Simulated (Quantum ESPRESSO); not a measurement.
# The (110) face of fcc Sr (8-atom slab): surface electronic structure, part 4 of 6

Wanted: the bands by layer, the work function or ionisation potential, and valence spectra of the (110) face of fcc Sr (8-atom slab).

Quantum ESPRESSO 7.5; DFT, PBEsol, plane waves, ultrasoft GBRV pseudopotentials, scalar-relativistic.

So far, work function, upper face (eV): step 5 (planar potential and vacuum level) 2.60.

### 7. Bands by layer

The bands are solved at chosen points on the fixed potential, and their plane-wave coefficients give each state's share by layer.

Contents of bands.in:

```
&control
  calculation = 'bands'
  prefix = 'pes'
  outdir = './tmp'
  pseudo_dir = './pp'
  verbosity = 'high'
/
&system
  ibrav = 0
  nat = 8
  ntyp = 1
  ecutwfc = 40.0
  ecutrho = 200.0
  occupations = 'smearing'
  nbnd = 65
  smearing = 'fd'
  degauss = 0.00367
/
&electrons
  conv_thr = 4.8e-08
  mixing_beta = 0.3
  electron_maxstep = 120
  mixing_mode = 'local-TF'
  diago_full_acc = .true.
/
ATOMIC_SPECIES
Sr 87.6200 sr_pbesol_v1.uspp.F.UPF
CELL_PARAMETERS angstrom
 6.084700210 0.000000000 0.000000000
 0.000000000 4.302534110 0.000000000
 0.000000000 0.000000000 28.058864850
ATOMIC_POSITIONS crystal
Sr 1.000000000 0.000000000 0.761955500
Sr 0.500000000 0.500000000 0.689355220
Sr 1.000000000 0.000000000 0.616519640
Sr 0.500000000 0.500000000 0.538334880
Sr 1.000000000 0.000000000 0.461665120
Sr 0.500000000 0.500000000 0.383480360
Sr 1.000000000 0.000000000 0.310644780
Sr 0.500000000 0.500000000 0.238044500
K_POINTS crystal
48
 0.50000000 0.00000000 0.00000000 1
 0.45000000 0.00000000 0.00000000 1
 0.40000000 0.00000000 0.00000000 1
 0.35000000 0.00000000 0.00000000 1
 0.30000000 0.00000000 0.00000000 1
 0.25000000 0.00000000 0.00000000 1
 ! [... 40 more points ...]
 0.50000000 0.07142857 0.00000000 1
 0.50000000 0.03571429 0.00000000 1
```

On the command line:

```console
> OMP_NUM_THREADS=1 mpirun -n 4 pw.x -nk 4 -in bands.in > bands.out
```

What it wrote:

```text
[banner, memory and clock lines left out]
Program PWSCF v.7.5 starts

          URL

     Atomic positions and unit cell read from directory:
     ./tmp/pes.save/

     Message from routine setup:
     using ibrav=0 with symmetry is DISCOURAGED, use correct ibrav instead

     G-vector sticks info

     bravais-lattice index     =            0
     lattice parameter (alat)  =      11.4984  a.u.
     unit-cell volume          =    4957.1288 (a.u.)^3
     number of atoms/cell      =            8
     number of atomic types    =            1
     number of electrons       =        80.00
     number of Kohn-Sham states=           65
     kinetic-energy cutoff     =      40.0000  Ry
     charge density cutoff     =     200.0000  Ry
     Exchange-correlation= SLA  PW   PSX  PSC
                           (   1   4  10   8   0   0   0)

     celldm(1)=  11.498417  celldm(2)=   0.000000  celldm(3)=   0.000000
     celldm(4)=   0.000000  celldm(5)=   0.000000  celldm(6)=   0.000000

     crystal axes: (cart. coord. in units of alat)
               a(1) = (   1.000000   0.000000   0.000000 )
               a(2) = (   0.000000   0.707107   0.000000 )
               a(3) = (   0.000000   0.000000   4.611380 )

     reciprocal axes: (cart. coord. in units 2 pi/alat)
               b(1) = (  1.000000  0.000000  0.000000 )
               b(2) = (  0.000000  1.414213  0.000000 )
               b(3) = (  0.000000  0.000000  0.216855 )

     PseudoPot. # 1 for Sr read from file:
     ./pp/sr_pbesol_v1.uspp.F.UPF
     Pseudo is Ultrasoft + core correction, Zval = 10.0
     Generated by new atomic code, or converted to UPF format
     Using radial grid of  883 points,  6 beta functions with:
                l(1) =   0
                l(2) =   0
                l(3) =   1
                l(4) =   1
                l(5) =   2
                l(6) =   2
     Q(r) pseudized with  6 coefficients,  rinner =    1.400   1.400   1.400
                                                       1.400   1.400

     atomic species   valence    mass     pseudopotential
     Sr               10.00    87.62000     Sr( 1.00)

      8 Sym. Ops., with inversion, found ( 4 have fractional translation)

                                    s                        frac. trans.

      isym =  1     identity

 cryst.   s( 1) = (     1          0          0      )
                  (     0          1          0      )
                  (     0          0          1      )

 cart.    s( 1) = (  1.0000000  0.0000000  0.0000000 )
                  (  0.0000000  1.0000000  0.0000000 )
                  (  0.0000000  0.0000000  1.0000000 )

      isym =  2     180 deg rotation - cart. axis [0,0,1]

 cryst.   s( 2) = (    -1          0          0      )
                  (     0         -1          0      )
                  (     0          0          1      )

 cart.    s( 2) = ( -1.0000000  0.0000000  0.0000000 )
                  (  0.0000000 -1.0000000  0.0000000 )
                  (  0.0000000  0.0000000  1.0000000 )

      isym =  3     180 deg rotation - cart. axis [0,1,0]

 cryst.   s( 3) = (    -1          0          0      )    f =(  0.5000000 )
                  (     0          1          0      )       ( -0.5000000 )
                  (     0          0         -1      )       (  0.0000000 )

 cart.    s( 3) = ( -1.0000000  0.0000000  0.0000000 )    f =(  0.5000000 )
                  (  0.0000000  1.0000000  0.0000000 )       ( -0.3535535 )
                  (  0.0000000  0.0000000 -1.0000000 )       (  0.0000000 )

      isym =  4     180 deg rotation - cart. axis [1,0,0]

 cryst.   s( 4) = (     1          0          0      )    f =(  0.5000000 )
                  (     0         -1          0      )       (  0.5000000 )
                  (     0          0         -1      )       (  0.0000000 )

 cart.    s( 4) = (  1.0000000  0.0000000  0.0000000 )    f =(  0.5000000 )
                  (  0.0000000 -1.0000000  0.0000000 )       (  0.3535535 )
                  (  0.0000000  0.0000000 -1.0000000 )       (  0.0000000 )

      isym =  5     inversion

 cryst.   s( 5) = (    -1          0          0      )    f =(  0.5000000 )
                  (     0         -1          0      )       (  0.5000000 )
                  (     0          0         -1      )       (  0.0000000 )

 cart.    s( 5) = ( -1.0000000  0.0000000  0.0000000 )    f =(  0.5000000 )
                  (  0.0000000 -1.0000000  0.0000000 )       (  0.3535535 )
                  (  0.0000000  0.0000000 -1.0000000 )       (  0.0000000 )

      isym =  6     inv. 180 deg rotation - cart. axis [0,0,1]

 cryst.   s( 6) = (     1          0          0      )    f =(  0.5000000 )
                  (     0          1          0      )       ( -0.5000000 )
                  (     0          0         -1      )       (  0.0000000 )

 cart.    s( 6) = (  1.0000000  0.0000000  0.0000000 )    f =(  0.5000000 )
                  (  0.0000000  1.0000000  0.0000000 )       ( -0.3535535 )
                  (  0.0000000  0.0000000 -1.0000000 )       (  0.0000000 )

      isym =  7     inv. 180 deg rotation - cart. axis [0,1,0]

 cryst.   s( 7) = (     1          0          0      )
                  (     0         -1          0      )
                  (     0          0          1      )

 cart.    s( 7) = (  1.0000000  0.0000000  0.0000000 )
                  (  0.0000000 -1.0000000  0.0000000 )
                  (  0.0000000  0.0000000  1.0000000 )

      isym =  8     inv. 180 deg rotation - cart. axis [1,0,0]

 cryst.   s( 8) = (    -1          0          0      )
                  (     0          1          0      )
                  (     0          0          1      )

 cart.    s( 8) = ( -1.0000000  0.0000000  0.0000000 )
                  (  0.0000000  1.0000000  0.0000000 )
                  (  0.0000000  0.0000000  1.0000000 )

   Cartesian axes

     site n.     atom                  positions (alat units)
         1        Sr     tau(   1) = (   1.0000000   0.0000000   3.5136664  )
         2        Sr     tau(   2) = (   0.5000000   0.3535535   3.1788789  )
         3        Sr     tau(   3) = (   1.0000000   0.0000000   2.8430063  )
         4        Sr     tau(   4) = (   0.5000000   0.3535535   2.4824667  )
         5        Sr     tau(   5) = (   1.0000000   0.0000000   2.1289133  )
         6        Sr     tau(   6) = (   0.5000000   0.3535535   1.7683737  )
         7        Sr     tau(   7) = (   1.0000000   0.0000000   1.4325011  )
         8        Sr     tau(   8) = (   0.5000000   0.3535535   1.0977136  )

   Crystallographic axes

     site n.     atom                  positions (cryst. coord.)
         1        Sr     tau(   1) = (  1.0000000  0.0000000  0.7619555  )
[...]
k(    3) = (   0.4000000   0.0000000   0.0000000), wk =   0.0416667
        k(    4) = (   0.3500000   0.0000000   0.0000000), wk =   0.0416667
        k(    5) = (   0.3000000   0.0000000   0.0000000), wk =   0.0416667
        k(    6) = (   0.2500000   0.0000000   0.0000000), wk =   0.0416667
        k(    7) = (   0.2000000   0.0000000   0.0000000), wk =   0.0416667
        k(    8) = (   0.1500000   0.0000000   0.0000000), wk =   0.0416667
        k(    9) = (   0.1000000   0.0000000   0.0000000), wk =   0.0416667
        k(   10) = (   0.0500000   0.0000000   0.0000000), wk =   0.0416667
        k(   11) = (   0.0000000   0.0000000   0.0000000), wk =   0.0416667
        k(   12) = (   0.0000000   0.0505076   0.0000000), wk =   0.0416667
        k(   13) = (   0.0000000   0.1010152   0.0000000), wk =   0.0416667
        k(   14) = (   0.0000000   0.1515228   0.0000000), wk =   0.0416667
        k(   15) = (   0.0000000   0.2020304   0.0000000), wk =   0.0416667
        k(   16) = (   0.0000000   0.2525381   0.0000000), wk =   0.0416667
[...]
cryst. coord.
[...]
k(   41) = (   0.5000000   0.2857143   0.0000000), wk =   0.0416667
        k(   42) = (   0.5000000   0.2500000   0.0000000), wk =   0.0416667
        k(   43) = (   0.5000000   0.2142857   0.0000000), wk =   0.0416667
        k(   44) = (   0.5000000   0.1785714   0.0000000), wk =   0.0416667
        k(   45) = (   0.5000000   0.1428571   0.0000000), wk =   0.0416667
        k(   46) = (   0.5000000   0.1071429   0.0000000), wk =   0.0416667
        k(   47) = (   0.5000000   0.0714286   0.0000000), wk =   0.0416667
        k(   48) = (   0.5000000   0.0357143   0.0000000), wk =   0.0416667

     Dense  grid:   236741 G-vectors     FFT dimensions: (  54,  40, 240)

     Smooth grid:   169511 G-vectors     FFT dimensions: (  48,  36, 216)

     Dynamical RAM for                 wfc:      21.00 MB

     Dynamical RAM for     wfc (w. buffer):      21.00 MB

     Dynamical RAM for           str. fact:       3.61 MB

     Dynamical RAM for           local pot:       0.00 MB

     Dynamical RAM for          nlocal pot:      46.53 MB

     Dynamical RAM for                qrad:       1.14 MB

     Dynamical RAM for          rho,v,vnew:      22.70 MB

     Dynamical RAM for           G-vectors:      14.84 MB

     Dynamical RAM for          h,s,v(r/c):       0.77 MB

     Dynamical RAM for          <psi|beta>:       0.14 MB

     Dynamical RAM for                 psi:      42.01 MB

     Dynamical RAM for                hpsi:      42.01 MB

     Dynamical RAM for                spsi:      42.01 MB

     Dynamical RAM for      wfcinit/wfcrot:      42.10 MB

     Dynamical RAM for           addusdens:     177.91 MB

     Check: negative core charge=   -0.000001

     The potential is recalculated from file :
     ./tmp/pes.save/charge-density

     negative rho (up, down):  5.179E-01 0.000E+00
     Starting wfcs are  104 randomized atomic wfcs

     Band Structure Calculation
     Davidson diagonalization with overlap

     Computing kpt #:     1  of    12 on this pool

     Computing kpt #:     2  of    12 on this pool

     Computing kpt #:     3  of    12 on this pool

     Computing kpt #:     4  of    12 on this pool

     Computing kpt #:     5  of    12 on this pool

     Computing kpt #:     6  of    12 on this pool

     Computing kpt #:     7  of    12 on this pool

     Computing kpt #:     8  of    12 on this pool

     Computing kpt #:     9  of    12 on this pool

     Computing kpt #:    10  of    12 on this pool

     Computing kpt #:    11  of    12 on this pool

     Computing kpt #:    12  of    12 on this pool

     ethr =  6.00E-11,  avg # of iterations = 61.7

     End of band structure calculation

          k = 0.5000 0.0000 0.0000 ( 21176 PWs)   bands (ev):

   -35.0906 -35.0906 -34.5059 -34.5059 -34.4584 -34.4584 -34.4342 -34.4342
   -17.1103 -17.1103 -17.0706 -17.0706 -16.9886 -16.9886 -16.5707 -16.5707
   -16.5165 -16.5165 -16.4716 -16.4716 -16.4537 -16.4537 -16.4464 -16.4464
   -16.4075 -16.4075 -16.3923 -16.3923 -16.3886 -16.3886 -16.3824 -16.3824
    -0.2412  -0.2412   0.0245   0.0245   0.4554   0.4554   0.8506   0.8506
     2.1659   2.1659   2.4441   2.4441   2.8153   2.8153   3.0960   3.0960
     3.3192   3.3192   3.9360   3.9360   4.0194   4.0194   4.1204   4.1204
     4.2022   4.2022   4.2438   4.2438   4.4181   4.4181   4.5540   4.5540
     4.7130

          k = 0.4500 0.0000 0.0000 ( 21160 PWs)   bands (ev):

   -35.0906 -35.0906 -34.5066 -34.5053 -34.4584 -34.4584 -34.4342 -34.4342
   -17.1102 -17.1102 -17.0706 -17.0706 -16.9886 -16.9886 -16.5707 -16.5697
   -16.5217 -16.5111 -16.4727 -16.4713 -16.4540 -16.4539 -16.4493 -16.4438
   -16.4083 -16.4068 -16.3928 -16.3916 -16.3898 -16.3897 -16.3812 -16.3811
    -0.4508  -0.1849  -0.0047   0.1905   0.3306   0.6166   0.7762   0.9292
     2.1224   2.2242   2.3741   2.5100   2.7513   2.8919   2.9879   3.2163
     3.3076   3.3127   3.8324   3.8644   3.9333   4.0633   4.1387   4.1934
     4.2311   4.2421   4.2430   4.2581   4.4074   4.4395   4.5310   4.6160
     4.7088

          k = 0.4000 0.0000 0.0000 ( 21185 PWs)   bands (ev):

[...]
4.7220

          k = 0.3500 0.0000 0.0000 ( 21193 PWs)   bands (ev):

[...]
4.7437

          k = 0.3000 0.0000 0.0000 ( 21181 PWs)   bands (ev):

[...]
4.7756

          k = 0.2500 0.0000 0.0000 ( 21155 PWs)   bands (ev):

[...]
4.8119

          k = 0.2000 0.0000 0.0000 ( 21153 PWs)   bands (ev):

[...]
4.7870

          k = 0.1500 0.0000 0.0000 ( 21159 PWs)   bands (ev):

[...]
4.8097

          k = 0.1000 0.0000 0.0000 ( 21157 PWs)   bands (ev):

[...]
4.8604

          k = 0.0500 0.0000 0.0000 ( 21187 PWs)   bands (ev):

[...]
4.8583

          k = 0.0000 0.0000 0.0000 ( 21197 PWs)   bands (ev):

[...]
4.8243

          k = 0.0000 0.0505 0.0000 ( 21191 PWs)   bands (ev):

[...]
4.8355

          k = 0.0000 0.1010 0.0000 ( 21153 PWs)   bands (ev):

[...]
4.8683

          k = 0.0000 0.1515 0.0000 ( 21195 PWs)   bands (ev):

[...]
4.9197

          k = 0.0000 0.2020 0.0000 ( 21195 PWs)   bands (ev):

[...]
4.9348

          k = 0.0000 0.2525 0.0000 ( 21189 PWs)   bands (ev):

[...]
4.8844

[...]
k = 0.5000 0.4041 0.0000 ( 21140 PWs)   bands (ev):

[...]
4.8817

          k = 0.5000 0.3536 0.0000 ( 21100 PWs)   bands (ev):

[...]
4.8512

          k = 0.5000 0.3030 0.0000 ( 21124 PWs)   bands (ev):

[...]
4.9071

          k = 0.5000 0.2525 0.0000 ( 21112 PWs)   bands (ev):

[...]
4.9091

          k = 0.5000 0.2020 0.0000 ( 21138 PWs)   bands (ev):

[...]
4.8521

          k = 0.5000 0.1515 0.0000 ( 21156 PWs)   bands (ev):

[...]
4.7959

          k = 0.5000 0.1010 0.0000 ( 21154 PWs)   bands (ev):

[...]
4.7504

          k = 0.5000 0.0505 0.0000 ( 21174 PWs)   bands (ev):

   -35.0905 -35.0905 -34.5059 -34.5059 -34.4583 -34.4583 -34.4342 -34.4342
   -17.1101 -17.1101 -17.0705 -17.0705 -16.9898 -16.9898 -16.5702 -16.5702
   -16.5165 -16.5165 -16.4717 -16.4717 -16.4543 -16.4543 -16.4470 -16.4470
   -16.4083 -16.4083 -16.3928 -16.3928 -16.3889 -16.3889 -16.3829 -16.3829
    -0.2297  -0.2297   0.0364   0.0364   0.4680   0.4680   0.8648   0.8648
     2.1686   2.1686   2.4472   2.4472   2.8177   2.8177   3.0952   3.0952
     3.3193   3.3193   3.9161   3.9161   4.0036   4.0036   4.0997   4.0997
     4.1954   4.1954   4.2438   4.2438   4.4214   4.4214   4.5526   4.5526
     4.7222

     XML data file, pseudopotentials, collected wavefunctions

                                        0.00s GPU  (     688 calls)
```

Elapsed: 7.5 min, on 4 MPI ranks of Arm Neoverse V1, shared host; 30 min of CPU time.

A(k,E), total over k along the path and E. Zero: Fermi level.

Values in eV⁻¹, 12 rows by 16 columns, each cell a mean:
```
11.7 10.4 10.0  9.7  8.7  7.2  5.7  4.6  4.8  6.2  8.5  9.1  8.1  7.2  9.1 11.9
 6.6  7.7  7.0  6.1  6.6  7.1  6.7  6.4  6.5  6.4  6.0  5.9  6.3  8.4  8.6  6.5
 5.9  5.8  6.6  7.8  8.3  9.5 10.3 10.6 10.3 10.1  9.3  9.3 10.5  8.6  6.5  5.9
 1.9  2.5  3.9  4.0  3.9  3.9  4.5  4.6  4.4  5.5  7.4  7.6  5.0  3.2  2.0  1.9
 3.6  3.9  2.2  1.6  1.6  1.7  2.0  3.9  4.9  4.1  3.2  3.1  4.2  4.4  4.1  3.6
 4.1  2.0  1.6  1.5  1.6  1.7  2.2  1.2  0.5  0.4  0.4  0.4  0.6  2.3  4.0  4.6
 1.0  2.0  2.0  2.0  2.0  1.8  0.6  0.2  0.2  0.2  0.1  0.1  0.2  0.2  0.4  0.6
 0.2  0.3  0.8  1.0  0.7  0.2  0.1  0.1  0.1  0.1  0.1  0.1  0.1  0.1  0.1  0.2
 0.1  0.1  0.1  0.1  0.1  0.1  0.1  0.1  0.1  0.1  0.1  0.1  0.1  0.1  0.1  0.1
 0.1  0.1  0.1  0.1  0.1  0.1  0.0  0.0  0.0  0.0  0.0  0.0  0.0  0.0  0.0  0.1
 0.0  0.0  0.0  0.0  0.0  0.0  0.0  0.0  0.0  0.0  0.0  0.0  0.0  0.0  0.0  0.0
 0.0  0.0  0.0  0.0  0.0  0.0  0.0  0.0  0.0  0.0  0.0  0.0  0.0  0.0  0.0  0.0
```
Columns: k along the path (Å⁻¹) from 0 to 2.49; rows upwards: E (eV) from -7.7 to 2.65.

A(k,E), top over k along the path and E. Zero: Fermi level.

Ten even steps from '0' (0.01 eV⁻¹) to '9' (3.75 eV⁻¹), each cell a mean:
```
678888887765443334566666665667
986555554333444555678886556899
455543344554333334444445677654
556777777677766655555555566555
444344445678899998766678865444
333333333444333334677775333333
001123332222343334444433211000
012221111111123444333333322110
232111100011112221111112333332
321111111111110000000000123333
221110001111100000000000001122
011111111110000000000000000000
000111111100000000000000000000
000000000000000000000000000000
000000000000000000000000000000
000000000000000000000000000000
000000000000000000000000000000
000000000000000000000000000000
000000000000000000000000000000
000000000000000000000000000000
000000000000000000000000000000
000000000000000000000000000000
```
Columns: k along the path (Å⁻¹) from 0 to 2.49; rows upwards: E (eV) from -7.7 to 2.65.

A(k,E), middle over k along the path and E. Zero: Fermi level.

Ten even steps from '_' (0.01 eV⁻¹) to '@' (4.88 eV⁻¹), each cell a mean:
```
**##%%%%##**++++******==::........::--==========++++++++++++
%%**============--::::::::........::--==++++====------**%%@@
::==++==----::::--------------::--==--------::::--++**==::::
==----==++++++++++++++++**##%%%%**++====------==****++======
----==--====++++**####%%%%%%####%%##++++++++**%%##++==------
::::::--------------==++--::::::::==**@@@@@@%%++--::::::::::
______..::::::::::::::::----::::----======--------::..______
....::::::................--======----------::::::::::::....
----::....__________........--------::::....::----::::------
::::................__........__________________::----::::::
--......________..........__________________________..------
__..............__......____________________________________
____................________________________________________
__________......____________________________________________
____________________________________________________________
____________________________________________________________
____________________________________________________________
____________________________________________________________
____________________________________________________________
____________________________________________________________
____________________________________________________________
____________________________________________________________
```
Columns: k along the path (Å⁻¹) from 0 to 2.49; rows upwards: E (eV) from -7.7 to 2.65.

Peaks of A(k,E) at the labelled points: for each region the eleven nearest the zero at most, each over 6 % of that point's highest, and the highest may be left out; weight and spread sum the levels within three half widths or 0.3 eV, so near peaks share levels. Peaks of the spectral function, the first 40 of 104 rows:

```csv
point,weight on,E (eV),A (1/eV),weight near the peak,rms spread of levels (eV)
X,total,-2.3,5.696,4,0.133
X,total,-2.06,5.985,6,0.287
X,total,-1.62,5.57,6,0.337
X,total,-1.24,5.214,4,0.198
X,total,0.1,5.945,4,0.139
X,total,0.36,6.454,6,0.266
X,total,0.74,6.793,6,0.267
X,total,1.02,7.485,6,0.206
X,total,1.2,7.194,4,0.112
X,total,2.1,16.84,14,0.201
X,top,-2.06,1.72,1.587,0.272
X,top,-1.62,1.68,1.706,0.325
X,top,-1.24,1.214,1.069,0.194
X,top,0.1,1.891,1.234,0.139
X,top,0.36,1.86,1.8,0.268
X,top,0.74,1.851,1.402,0.248
X,top,1.24,2.61,1.211,0.093
X,top,1.94,4.346,3.116,0.17
X,middle,-2.32,2.472,1.376,0.116
X,middle,-1.62,1.814,1.792,0.312
X,middle,-1.24,1.969,1.439,0.197
X,middle,0.36,2.055,1.674,0.249
X,middle,0.76,2.152,2.329,0.276
X,middle,1,2.779,1.649,0.139
X,middle,2.1,6.245,4.141,0.158
Γ,total,-3.2,2.748,2,0.162
Γ,total,-2.62,2.524,1,0
Γ,total,-1.88,2.509,1,0
Γ,total,-1.1,2.746,1,0
Γ,total,-0.32,5.373,3,0.118
Γ,total,0.2,6.494,3,0.093
Γ,total,0.86,12.76,8,0.137
Γ,total,1.4,5.281,4,0.247
Γ,total,1.64,5.016,4,0.248
Γ,total,2.36,14.39,12,0.241
Γ,total,2.68,9.648,10,0.177
Γ,top,-3.2,0.829,0.478,0.15
Γ,top,-2.62,0.772,0.313,0
Γ,top,-1.88,0.64,0.251,0
Γ,top,-1.1,0.752,0.279,0
```

[end of part 4 of 6]

[Logs are printed without paths, hosts, clocks, repeated set-up lines and the standing remarks that a program may print on its own settings, such as how far it seeks lower states.]

[Hosts, paths, dates, database ids (printed as entryN), source tags and the programs' standing remarks are cut or masked in the printed files.]

[Maps of the electrostatic potential energy from the unnamed code leave out the sawtooth potential of an applied field or a dipole correction, so their vacuum need not be flat; work functions include it.]
